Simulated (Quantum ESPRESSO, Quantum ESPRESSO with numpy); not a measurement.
# RbH: deformation potentials from strained cells, part 2 of 2

Aim: how do the band edges of RbH move and split under small strains? The cell was relaxed beforehand at this level; its volume lies 12.0 % under that of the starting entry.

Quantum ESPRESSO 7.5; DFT LDA, scalar-relativistic, plane waves, PseudoDojo norm-conserving pseudopotentials.

So far. Step 6 (Ground state of the strained cell: uniform, -1 %): The run ends at a pressure of 0.47 GPa. Step 8 (Ground state of the strained cell: along z, +1 %): The run ends at a pressure of -0.14 GPa.

The database entry behind the starting cell differs from later determinations by our own check (0.1 to 0.3 % short, probably kX units), so it need not match the best structure at ambient conditions.

### Step 9. Strained cell: along z, +1 %

Contents of bands.in:

```
&CONTROL
  verbosity = 'high'
  calculation = 'bands'
  prefix      = 'x'
  outdir      = './tmp'
  pseudo_dir  = './pseudo'
/
&SYSTEM
  nbnd = 11
  ibrav       = 0
  nat         = 2
  ntyp        = 2
  ecutwfc     = 74.0
  occupations = 'fixed'
/
&ELECTRONS
  diago_full_acc = .true.
  diago_thr_init = 1.0d-9
  conv_thr         = 1.0d-10
  mixing_beta      = 0.7
  electron_maxstep = 100
/
ATOMIC_SPECIES
 Rb     85.4678  Rb.upf
 H       1.0080  H.upf
CELL_PARAMETERS angstrom
     0.000000000    2.892979082    2.921908873
     2.892979082    0.000000000    2.921908873
     2.892979082    2.892979082    0.000000000
ATOMIC_POSITIONS crystal
 Rb     0.000000000   0.000000000   0.000000000
 H      0.500000000   0.500000000   0.500000000
K_POINTS crystal
 8
   0.000000000  0.500000000  0.000000000 1
   0.500000000  0.000000000  0.000000000 1
   0.000000000  0.000000000  0.500000000 1
   0.500000000  0.500000000  0.500000000 1
   0.000000000  0.500000000  0.000000000 1
   0.500000000  0.000000000  0.000000000 1
   0.000000000  0.000000000  0.500000000 1
   0.500000000  0.500000000  0.500000000 1
```

Launch:

```sh
$ OMP_NUM_THREADS=1 mpirun -n 4 pw.x -nk 4 -in bands.in > bands.out
```

What it wrote:

```text
[banner, memory and clock lines left out]
Program PWSCF v.7.5

     Atomic positions and unit cell read from directory:
     ./tmp/x.save/

     Message from routine setup:
     using ibrav=0 with symmetry is DISCOURAGED, use correct ibrav instead

     G-vector sticks info

     bravais-lattice index     =            0
     lattice parameter (alat)  =       7.7702  a.u.
     unit-cell volume          =     330.0531 (a.u.)^3
     number of atoms/cell      =            2
     number of atomic types    =            2
     number of electrons       =        10.00
[...]
11.0035  13.1410  13.2012

          k = 0.3553 0.3553-0.3518 (  3554 PWs)   bands (ev):

   -23.2025  -7.8102  -7.1592  -7.1451   2.8761   5.3126   8.8683   8.9499
    11.0035  13.1410  13.2012

          k = 0.3553 0.3553 0.3518 (  3554 PWs)   bands (ev):

   -23.2025  -7.8102  -7.1592  -7.1451   2.8761   5.3126   8.8683   8.9499
    11.0035  13.1410  13.2012

     [... levels at further points cut ...]
          k = 0.3553 0.3553 0.3518 (  3554 PWs)   bands (ev):

   -23.2025  -7.8102  -7.1592  -7.1451   2.8761   5.3126   8.8683   8.9499
    11.0035  13.1410  13.2012

     XML data file, pseudopotentials, collected wavefunctions
```

The job ended after 1.9 s (4 MPI ranks of Arm Neoverse V1, shared host; peak memory 0.32 GiB; 7.1 s of CPU time).

From the highest filled level of the list; bands 1 to 5 are filled. Levels at the listed points:

| k1 | k2 | k3 | band 3 (eV) | band 4 (eV) | band 5 (eV) | band 6 (eV) | band 7 (eV) | band 8 (eV) |
| --- | --- | --- | --- | --- | --- | --- | --- | --- |
| 0 | 0.5 | 0 | -10.04 | -10.02 | 0 | 2.437 | 5.992 | 6.074 |
| 0.5 | 0 | 0 | -10.04 | -10.02 | 0 | 2.437 | 5.992 | 6.074 |
| 0 | 0 | 0.5 | -10.04 | -10.02 | 0 | 2.437 | 5.992 | 6.074 |
| 0.5 | 0.5 | 0.5 | -10.04 | -10.02 | 0 | 2.437 | 5.992 | 6.074 |
| 0 | 0.5 | 0 | -10.04 | -10.02 | 0 | 2.437 | 5.992 | 6.074 |
| 0.5 | 0 | 0 | -10.04 | -10.02 | 0 | 2.437 | 5.992 | 6.074 |
| 0 | 0 | 0.5 | -10.04 | -10.02 | 0 | 2.437 | 5.992 | 6.074 |
| 0.5 | 0.5 | 0.5 | -10.04 | -10.02 | 0 | 2.437 | 5.992 | 6.074 |

### Step 10. Ground state of the strained cell: along z, -1 %

The same strain reversed: the difference of the two runs gives the linear term.

The cell differs from the one that the last finished run ended in (a 4.112 → 4.071 Å, b 4.112 → 4.071 Å, α 60.2 → 59.8°, β 60.2 → 59.8°, γ 59.7 → 60.3°).

Contents of scf.in:

```
&CONTROL
  calculation = 'scf'
  prefix      = 'x'
  outdir      = './tmp'
  pseudo_dir  = './pseudo'
  tprnfor     = .true.
  tstress     = .true.
/
&SYSTEM
  ibrav       = 0
  nat         = 2
  ntyp        = 2
  ecutwfc     = 74.0
  occupations = 'fixed'
  nbnd        = 7
/
&ELECTRONS
  conv_thr         = 1.0d-10
  mixing_beta      = 0.7
  electron_maxstep = 100
/
ATOMIC_SPECIES
 Rb     85.4678  Rb.upf
 H       1.0080  H.upf
CELL_PARAMETERS angstrom
     0.000000000    2.892979082    2.864049291
     2.892979082    0.000000000    2.864049291
     2.892979082    2.892979082    0.000000000
ATOMIC_POSITIONS crystal
 Rb     0.000000000   0.000000000   0.000000000
 H      0.500000000   0.500000000   0.500000000
K_POINTS automatic
 6 6 6 0 0 0
```

Launch:

```sh
$ OMP_NUM_THREADS=1 mpirun -n 4 pw.x -nk 4 -in scf.in > scf.out
```

What it wrote:

```text
[banner, memory and clock lines left out]
Program PWSCF v.7.5

     Message from routine setup:
     using ibrav=0 with symmetry is DISCOURAGED, use correct ibrav instead

     G-vector sticks info

     bravais-lattice index     =            0
     lattice parameter (alat)  =       7.6929  a.u.
     unit-cell volume          =     323.5174 (a.u.)^3
     number of atoms/cell      =            2
     number of atomic types    =            2
     number of electrons       =        10.00
[...]
atom    2 type  2   force =     0.00000000    0.00000000   -0.00000000

     Total force =     0.000000     Total SCF correction =     0.000000

     Computing stress (Cartesian axis) and pressure

          total   stress  (Ry/bohr**3)                   (kbar)     P=        1.52
   0.00000293  -0.00000000   0.00000000            0.43       -0.00        0.00
  -0.00000000   0.00000293  -0.00000000           -0.00        0.43       -0.00
  -0.00000000   0.00000000   0.00002520           -0.00        0.00        3.71

     XML data file, charge density, pseudopotentials, collected wavefunctions
[key lines of the parts left out:]
!    total energy              =     -55.39419176 Ry
convergence has been achieved in   9 iterations
```

It took 5 s on 4 MPI ranks; peak memory 0.32 GiB; 20 s of CPU time.

The run ends at a pressure of 0.15 GPa.

### Step 11. Strained cell: along z, -1 %

bands.in: that of step 9 with these lines changed.

```diff
@@ -26,4 +26,4 @@
 CELL_PARAMETERS angstrom
-     0.000000000    2.892979082    2.921908873
-     2.892979082    0.000000000    2.921908873
+     0.000000000    2.892979082    2.864049291
+     2.892979082    0.000000000    2.864049291
      2.892979082    2.892979082    0.000000000
```

Launch:

```sh
$ OMP_NUM_THREADS=1 mpirun -n 4 pw.x -nk 4 -in bands.in > bands.out
```

What it wrote:

```text
[banner, memory and clock lines left out]
Program PWSCF v.7.5

     Atomic positions and unit cell read from directory:
     ./tmp/x.save/

     Message from routine setup:
     using ibrav=0 with symmetry is DISCOURAGED, use correct ibrav instead

     G-vector sticks info

     bravais-lattice index     =            0
     lattice parameter (alat)  =       7.6929  a.u.
     unit-cell volume          =     323.5174 (a.u.)^3
     number of atoms/cell      =            2
     number of atomic types    =            2
     number of electrons       =        10.00
[...]
11.2421  13.3722  13.4384

          k = 0.3518 0.3518-0.3553 (  3472 PWs)   bands (ev):

   -23.0429  -7.6830  -6.9928  -6.9782   3.0402   5.4539   9.0265   9.1111
    11.2421  13.3722  13.4384

          k = 0.3518 0.3518 0.3553 (  3472 PWs)   bands (ev):

   -23.0429  -7.6830  -6.9928  -6.9782   3.0402   5.4539   9.0265   9.1111
    11.2421  13.3722  13.4384

     [... levels at further points cut ...]
          k = 0.3518 0.3518 0.3553 (  3472 PWs)   bands (ev):

   -23.0429  -7.6830  -6.9928  -6.9782   3.0402   5.4539   9.0265   9.1111
    11.2421  13.3722  13.4384

     XML data file, pseudopotentials, collected wavefunctions
```

Wall time 1.7 s (4 MPI ranks); peak memory 0.32 GiB.

From the highest filled level of the list; bands 1 to 5 are filled. Levels at the listed points:

| k1 | k2 | k3 | band 3 (eV) | band 4 (eV) | band 5 (eV) | band 6 (eV) | band 7 (eV) | band 8 (eV) |
| --- | --- | --- | --- | --- | --- | --- | --- | --- |
| 0 | 0.5 | 0 | -10.03 | -10.02 | 0 | 2.414 | 5.986 | 6.071 |
| 0.5 | 0 | 0 | -10.03 | -10.02 | 0 | 2.414 | 5.986 | 6.071 |
| 0 | 0 | 0.5 | -10.03 | -10.02 | 0 | 2.414 | 5.986 | 6.071 |
| 0.5 | 0.5 | 0.5 | -10.03 | -10.02 | 0 | 2.414 | 5.986 | 6.071 |
| 0 | 0.5 | 0 | -10.03 | -10.02 | 0 | 2.414 | 5.986 | 6.071 |
| 0.5 | 0 | 0 | -10.03 | -10.02 | 0 | 2.414 | 5.986 | 6.071 |
| 0 | 0 | 0.5 | -10.03 | -10.02 | 0 | 2.414 | 5.986 | 6.071 |
| 0.5 | 0.5 | 0.5 | -10.03 | -10.02 | 0 | 2.414 | 5.986 | 6.071 |

### Step 12. Ground state of the strained cell: shear along [111], +1 %

A shear along [111] gives the trigonal potential and C44.

The cell differs from the one that the last finished run ended in (a 4.071 → 4.133 Å, b 4.071 → 4.133 Å, c 4.091 → 4.133 Å, α 59.8 → 58.7°, β 59.8 → 58.7°, γ 60.3 → 58.7°).

scf.in: that of step 10 with these lines changed.

```diff
@@ -25,5 +25,5 @@
 CELL_PARAMETERS angstrom
-     0.000000000    2.892979082    2.864049291
-     2.892979082    0.000000000    2.864049291
-     2.892979082    2.892979082    0.000000000
+     0.057859582    2.921908873    2.921908873
+     2.921908873    0.057859582    2.921908873
+     2.921908873    2.921908873    0.057859582
 ATOMIC_POSITIONS crystal
```

Launch:

```sh
$ OMP_NUM_THREADS=1 mpirun -n 4 pw.x -nk 4 -in scf.in > scf.out
```

What it wrote:

```text
[banner, memory and clock lines left out]
Program PWSCF v.7.5

     Message from routine setup:
     using ibrav=0 with symmetry is DISCOURAGED, use correct ibrav instead

     G-vector sticks info

     bravais-lattice index     =            0
     lattice parameter (alat)  =       7.8095  a.u.
     unit-cell volume          =     326.6879 (a.u.)^3
     number of atoms/cell      =            2
     number of atomic types    =            2
     number of electrons       =        10.00
[...]
atom    2 type  2   force =     0.00000000   -0.00000000    0.00000000

     Total force =     0.000000     Total SCF correction =     0.000000

     Computing stress (Cartesian axis) and pressure

          total   stress  (Ry/bohr**3)                   (kbar)     P=       -0.06
  -0.00000040  -0.00001107  -0.00001107           -0.06       -1.63       -1.63
  -0.00001107  -0.00000040  -0.00001107           -1.63       -0.06       -1.63
  -0.00001107  -0.00001107  -0.00000040           -1.63       -1.63       -0.06

     XML data file, charge density, pseudopotentials, collected wavefunctions
[key lines of the parts left out:]
!    total energy              =     -55.39412826 Ry
convergence has been achieved in   8 iterations
```

Run time: 4.6 s. Hardware: 4 MPI ranks; peak memory 0.32 GiB.

The run ends at a pressure of -0.01 GPa.

### Step 13. Strained cell: shear along [111], +1 %

bands.in: that of step 11 with these lines changed.

```diff
@@ -26,5 +26,5 @@
 CELL_PARAMETERS angstrom
-     0.000000000    2.892979082    2.864049291
-     2.892979082    0.000000000    2.864049291
-     2.892979082    2.892979082    0.000000000
+     0.057859582    2.921908873    2.921908873
+     2.921908873    0.057859582    2.921908873
+     2.921908873    2.921908873    0.057859582
 ATOMIC_POSITIONS crystal
```

Launch:

```sh
$ OMP_NUM_THREADS=1 mpirun -n 4 pw.x -nk 4 -in bands.in > bands.out
```

What it wrote:

```text
[banner, memory and clock lines left out]
Program PWSCF v.7.5

     Atomic positions and unit cell read from directory:
     ./tmp/x.save/

     Message from routine setup:
     using ibrav=0 with symmetry is DISCOURAGED, use correct ibrav instead

     G-vector sticks info

     bravais-lattice index     =            0
     lattice parameter (alat)  =       7.8095  a.u.
     unit-cell volume          =     326.6879 (a.u.)^3
     number of atoms/cell      =            2
     number of atomic types    =            2
     number of electrons       =        10.00
[...]
11.1144  13.1218  13.4512

          k = 0.3572 0.3572-0.3643 (  3516 PWs)   bands (ev):

   -23.1213  -7.7575  -7.0774  -7.0724   2.9751   5.3996   8.8122   9.1010
    11.1144  13.1218  13.4512

          k = 0.3501 0.3501 0.3501 (  3498 PWs)   bands (ev):

   -23.1316  -7.7230  -7.0517  -7.0517   2.9119   5.3403   9.0990   9.0990
    11.1796  13.2218  13.2218

     [... levels at further points cut ...]
          k = 0.3501 0.3501 0.3501 (  3498 PWs)   bands (ev):

   -23.1316  -7.7230  -7.0517  -7.0517   2.9119   5.3403   9.0990   9.0990
    11.1796  13.2218  13.2218

     XML data file, pseudopotentials, collected wavefunctions
```

It took 2 s on 4 MPI ranks; peak memory 0.32 GiB.

From the highest filled level of the list; bands 1 to 5 are filled. Levels at the listed points:

| k1 | k2 | k3 | band 3 (eV) | band 4 (eV) | band 5 (eV) | band 6 (eV) | band 7 (eV) | band 8 (eV) |
| --- | --- | --- | --- | --- | --- | --- | --- | --- |
| 0 | 0.5 | 0 | -10.05 | -10.05 | 0 | 2.425 | 5.837 | 6.126 |
| 0.5 | 0 | 0 | -10.05 | -10.05 | 0 | 2.425 | 5.837 | 6.126 |
| 0 | 0 | 0.5 | -10.05 | -10.05 | 0 | 2.425 | 5.837 | 6.126 |
| 0.5 | 0.5 | 0.5 | -10.03 | -10.03 | -0.0632 | 2.365 | 6.124 | 6.124 |
| 0 | 0.5 | 0 | -10.05 | -10.05 | 0 | 2.425 | 5.837 | 6.126 |
| 0.5 | 0 | 0 | -10.05 | -10.05 | 0 | 2.425 | 5.837 | 6.126 |
| 0 | 0 | 0.5 | -10.05 | -10.05 | 0 | 2.425 | 5.837 | 6.126 |
| 0.5 | 0.5 | 0.5 | -10.03 | -10.03 | -0.0632 | 2.365 | 6.124 | 6.124 |

### Step 14. Ground state of the strained cell: shear along [111], -1 %

The same strain reversed: the difference of the two runs gives the linear term.

The cell differs from the one that the last finished run ended in (a 4.133 → 4.051 Å, b 4.133 → 4.051 Å, c 4.133 → 4.051 Å, α 58.7 → 61.3°, β 58.7 → 61.3°, γ 58.7 → 61.3°).

scf.in: that of step 12 with these lines changed.

```diff
@@ -25,5 +25,5 @@
 CELL_PARAMETERS angstrom
-     0.057859582    2.921908873    2.921908873
-     2.921908873    0.057859582    2.921908873
-     2.921908873    2.921908873    0.057859582
+    -0.057859582    2.864049291    2.864049291
+     2.864049291   -0.057859582    2.864049291
+     2.864049291    2.864049291   -0.057859582
 ATOMIC_POSITIONS crystal
```

Launch:

```sh
$ OMP_NUM_THREADS=1 mpirun -n 4 pw.x -nk 4 -in scf.in > scf.out
```

What it wrote:

```text
[banner, memory and clock lines left out]
Program PWSCF v.7.5

     Message from routine setup:
     using ibrav=0 with symmetry is DISCOURAGED, use correct ibrav instead

     G-vector sticks info

     bravais-lattice index     =            0
     lattice parameter (alat)  =       7.6549  a.u.
     unit-cell volume          =     326.6866 (a.u.)^3
     number of atoms/cell      =            2
     number of atomic types    =            2
     number of electrons       =        10.00
[...]
atom    2 type  2   force =     0.00000000   -0.00000000   -0.00000000

     Total force =     0.000000     Total SCF correction =     0.000000

     Computing stress (Cartesian axis) and pressure

          total   stress  (Ry/bohr**3)                   (kbar)     P=       -0.07
  -0.00000047   0.00000956   0.00000956           -0.07        1.41        1.41
   0.00000956  -0.00000047   0.00000956            1.41       -0.07        1.41
   0.00000956   0.00000956  -0.00000047            1.41        1.41       -0.07

     XML data file, charge density, pseudopotentials, collected wavefunctions
[key lines of the parts left out:]
!    total energy              =     -55.39413681 Ry
convergence has been achieved in   9 iterations
```

Elapsed: 5.2 s, on 4 MPI ranks; peak memory 0.32 GiB; 20 s of CPU time.

The run ends at a pressure of -0.01 GPa.

### Step 15. Strained cell: shear along [111], -1 %

bands.in: that of step 13 with these lines changed.

```diff
@@ -26,5 +26,5 @@
 CELL_PARAMETERS angstrom
-     0.057859582    2.921908873    2.921908873
-     2.921908873    0.057859582    2.921908873
-     2.921908873    2.921908873    0.057859582
+    -0.057859582    2.864049291    2.864049291
+     2.864049291   -0.057859582    2.864049291
+     2.864049291    2.864049291   -0.057859582
 ATOMIC_POSITIONS crystal
```

Launch:

```sh
$ OMP_NUM_THREADS=1 mpirun -n 4 pw.x -nk 4 -in bands.in > bands.out
```

What it wrote:

```text
[banner, memory and clock lines left out]
Program PWSCF v.7.5

     Atomic positions and unit cell read from directory:
     ./tmp/x.save/

     Message from routine setup:
     using ibrav=0 with symmetry is DISCOURAGED, use correct ibrav instead

     G-vector sticks info

     bravais-lattice index     =            0
     lattice parameter (alat)  =       7.6549  a.u.
     unit-cell volume          =     326.6866 (a.u.)^3
     number of atoms/cell      =            2
     number of atomic types    =            2
     number of electrons       =        10.00
[...]
11.1467  13.1253  13.3313

          k = 0.3501 0.3501-0.3431 (  3514 PWs)   bands (ev):

   -23.1263  -7.7415  -7.0644  -7.0610   2.9435   5.3712   8.8846   9.1778
    11.1467  13.1253  13.3313

          k = 0.3572 0.3572 0.3572 (  3502 PWs)   bands (ev):

   -23.1162  -7.7707  -7.0880  -7.0880   3.0065   5.4256   8.8765   8.8765
    11.0840  13.3718  13.3718

     [... levels at further points cut ...]
          k = 0.3572 0.3572 0.3572 (  3502 PWs)   bands (ev):

   -23.1162  -7.7707  -7.0880  -7.0880   3.0065   5.4256   8.8765   8.8765
    11.0840  13.3718  13.3718

     XML data file, pseudopotentials, collected wavefunctions
```

Run time: 1.9 s. Hardware: 4 MPI ranks; peak memory 0.32 GiB.

From the highest filled level of the list; bands 1 to 5 are filled. Levels at the listed points:

| k1 | k2 | k3 | band 3 (eV) | band 4 (eV) | band 5 (eV) | band 6 (eV) | band 7 (eV) | band 8 (eV) |
| --- | --- | --- | --- | --- | --- | --- | --- | --- |
| 0 | 0.5 | 0 | -10.07 | -10.07 | -0.063 | 2.365 | 5.878 | 6.171 |
| 0.5 | 0 | 0 | -10.07 | -10.07 | -0.063 | 2.365 | 5.878 | 6.171 |
| 0 | 0 | 0.5 | -10.07 | -10.07 | -0.063 | 2.365 | 5.878 | 6.171 |
| 0.5 | 0.5 | 0.5 | -10.09 | -10.09 | 0 | 2.419 | 5.87 | 5.87 |
| 0 | 0.5 | 0 | -10.07 | -10.07 | -0.063 | 2.365 | 5.878 | 6.171 |
| 0.5 | 0 | 0 | -10.07 | -10.07 | -0.063 | 2.365 | 5.878 | 6.171 |
| 0 | 0 | 0.5 | -10.07 | -10.07 | -0.063 | 2.365 | 5.878 | 6.171 |
| 0.5 | 0.5 | 0.5 | -10.09 | -10.09 | 0 | 2.419 | 5.87 | 5.87 |

### Step 16. Deformation potentials

Levels of different cells share no zero. Differences between bands need none; single edges are taken against the potential at the nuclei and a deep semicore band.

This step: DFT LDA, scalar-relativistic, plane waves, PseudoDojo norm-conserving pseudopotentials (Quantum ESPRESSO with numpy post-processing).

This step gave:

```
bulk modulus                            : 14.8 GPa
conduction volume potential             : 0.912 eV, from the deepest semicore band
valence volume potential                : -0.226 eV, from the deepest semicore band
C11                                     : 35.4 GPa
C12                                     : 4.5 GPa
C44                                     : 7.6 GPa
Ξu of the L valleys                     : -2.131 eV, Herring-Vogt Xi_u of that conduction valley
effective acoustic potentials           : 1.7 eV, electrons, as the scattering model takes them: the volume part, with a shear part where a uniaxial potential or b and d were obtained; below cubic symmetry the r.m.s. over the strain directions that were run, each counted once
volume deformation potential of the gap : 1.138 eV, dE_gap/dlnV
pressure coefficient of the gap         : -76.8 meV/GPa
```

Central differences at +-0.01; hydro per unit volume strain; trig: xy = yz = xz; mean over a degenerate set; potential at the nuclei: smooth potential under a Gaussian of 0.2 Å, mean over atoms; neither reference gives absolute potentials. Deformation, by row:

| strain | band | point | kx (Å⁻¹) | ky (Å⁻¹) | kz (Å⁻¹) | dE/d(strain), from the electrostatic potential at the nuclei (eV) | the same from the deepest semicore band (eV) | lowest branch less the mean (eV) | highest branch less the mean (eV) |
| --- | --- | --- | --- | --- | --- | --- | --- | --- | --- |
| hydro | conduction | L | -0.543 | 0.543 | -0.543 | 1.075 | 0.912 | - | - |
| hydro | valence | L | -0.543 | 0.543 | -0.543 | -0.063 | -0.226 | - | - |
| zz | conduction | L | -0.543 | 0.543 | -0.543 | 1.076 | 0.913 | - | - |
| zz | valence | L | -0.543 | 0.543 | -0.543 | -0.063 | -0.226 | - | - |
| trig | conduction | L | -0.543 | 0.543 | -0.543 | 1.42 | 1.426 | - | - |
| trig | conduction | L | -0.543 | -0.543 | -0.543 | -4.263 | -4.256 | - | - |
| trig | valence | L | -0.543 | 0.543 | -0.543 | 1.583 | 1.59 | - | - |
| trig | valence | L | -0.543 | -0.543 | -0.543 | -4.728 | -4.722 | - | - |

One per cent more volume, by uniform scaling, moves the gap of 2.43 eV by +11 meV.

### Step 17. Summary of results

| Property | Result |
| --- | --- |
| bulk modulus | 14.8 GPa |
| conduction volume potential | 0.912 eV, from the deepest semicore band |
| valence volume potential | -0.226 eV, from the deepest semicore band |
| C11 | 35.4 GPa |
| C12 | 4.5 GPa |
| C44 | 7.6 GPa |
| Ξu of the L valleys | -2.131 eV, Herring-Vogt Xi_u of that conduction valley |
| effective acoustic potentials | 1.7 eV, electrons, as the scattering model takes them: the volume part, with a shear part where a uniaxial potential or b and d were obtained; below cubic symmetry the r.m.s. over the strain directions that were run, each counted once |
| volume deformation potential of the gap | 1.138 eV, dE_gap/dlnV |
| pressure coefficient of the gap | -76.8 meV/GPa |

The gap changes by 1.14 eV per unit of uniform volume strain, and by -77 meV per GPa of hydrostatic pressure. Uniform shrinking of the cell narrows the gap. A shear along [111] splits the equivalent conduction valleys, which repopulates them and changes the conductivity mass. Differences between bands need no reference. Shifts of a single edge depend on the reference, and neither one used here is absolute. Spin–orbit coupling is left out, which can shift and split bands of the heavier elements.

[Launcher and loader lines and one remark on files are left out of these logs.]

[Logs are printed without paths, hosts, clocks, repeated set-up lines and the standing remarks that a program may print on its own settings, such as how far it seeks lower states.]

[Hosts, paths, dates, database ids (printed as entryN), source tags and the programs' standing remarks are cut or masked in the printed files.]
